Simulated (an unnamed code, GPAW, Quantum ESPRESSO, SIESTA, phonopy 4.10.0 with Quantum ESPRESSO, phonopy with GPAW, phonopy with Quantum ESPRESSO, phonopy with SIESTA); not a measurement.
# NaI: heat capacity C_V against temperature, fitted and tested on a withheld row

System: NaI, 1 Na and 1 I in the cell, space group Fm-3m. Cell as run: a = 4.621, b = 4.621, c = 4.621 Å, angles 60.0, 60.0, 60.0°, 2 atoms.

Method: DFT PBE, plane waves, GBRV ultrasoft pseudopotentials (phonopy 4.10.0 with Quantum ESPRESSO 7.5). Settings shared by all rows: X PBE, P GBRV ultrasoft, cutoff 45 Ry, smearing width 0.002 Ry, 3×3×3 k-mesh, own relaxed cell on, 2×2×2 supercell, displacement 0.02 Å, n displaced cells 2. Of the further levels SIESTA PBE TZP (own cell) and SIESTA PBE DZP (own cell) stand closest, 1.2 % apart by the same measure, nearer to each other than either is to the first. These are harmonic frequencies at zero temperature: anharmonic shifts and linewidths and thermal expansion are left out. Spin-orbit coupling is left out, which can matter for the heavy elements here.

Harmonic thermodynamic functions per atom, summed by phonopy over a mesh off the zone centre; melting is ignored.

Results; the value marked ? is withheld:

```csv
temperature (K),heat capacity C_V (J/mol-atom/K)
0,0.00
50,15.91
100,21.86
200,?
300,24.56
400,24.73
500,24.80
600,24.85
700,24.87
800,24.89
900,24.90
1000,24.91
```

Q: Fit the rows given and predict the heat capacity C_V at temperature = 200 K.

**Law.** At high temperature the harmonic heat capacity approaches 3R as C_V = 3R (1 − Θ²/20T² + b/T⁴), a parabola in 1/T², with Θ the second-moment Debye temperature. Only rows above 0.85 × 3R are used. In symbols, C_V = c0 + c1 w + c2 w², w = 10⁴/T², with heat capacity C_V in J/mol-atom/K.

**Fit.** Least squares on 9 rows gives c0 = 24.9436, c1 = -3.4932 and c2 = 0.40958.

| temperature (K) | w | computed | fit | computed − fit |
| --- | --- | --- | --- | --- |
| 100 | 1 | 21.86 | 21.860 | 0.000 |
| 300 | 0.11111 | 24.56 | 24.561 | -0.001 |
| 400 | 0.0625 | 24.73 | 24.727 | 0.003 |
| 500 | 0.04 | 24.80 | 24.805 | -0.005 |
| 600 | 0.027778 | 24.85 | 24.847 | 0.003 |
| 700 | 0.020408 | 24.87 | 24.872 | -0.002 |
| 800 | 0.015625 | 24.89 | 24.889 | 0.001 |
| 900 | 0.012346 | 24.90 | 24.901 | -0.001 |
| 1000 | 0.01 | 24.91 | 24.909 | 0.001 |

The intercept, 24.94, stands against 3R = 24.94 J/(mol K). From the linear term, Θ = √(−20 × 10⁴ c1 / c0) = 167 K.

**Prediction.** At temperature = 200 K, w = 0.25, so the law predicts 24.096 J/mol-atom/K. The computed value is 24.10 J/mol-atom/K, within one unit of its last digit of the prediction. The row lies between fitted rows, so this is an interpolation. The miss is of the size of the rounding of the printed values.

Run time: 3.7 min on 4 threads of Arm Neoverse V2, shared host (Quantum ESPRESSO, forces on displaced supercells, PBE, NaI, 2 atoms in the unit cell, k-mesh 3×3×3, supercell 2×2×2).

[Host names and launcher messages were left out of these logs when they were recorded.]

[Logs are printed without paths, hosts, clocks, repeated set-up lines and the standing remarks that a program may print on its own settings, such as how far it seeks lower states.]

[Hosts, paths, dates, database ids (printed as entryN), source tags and the programs' standing remarks are cut or masked in the printed files.]
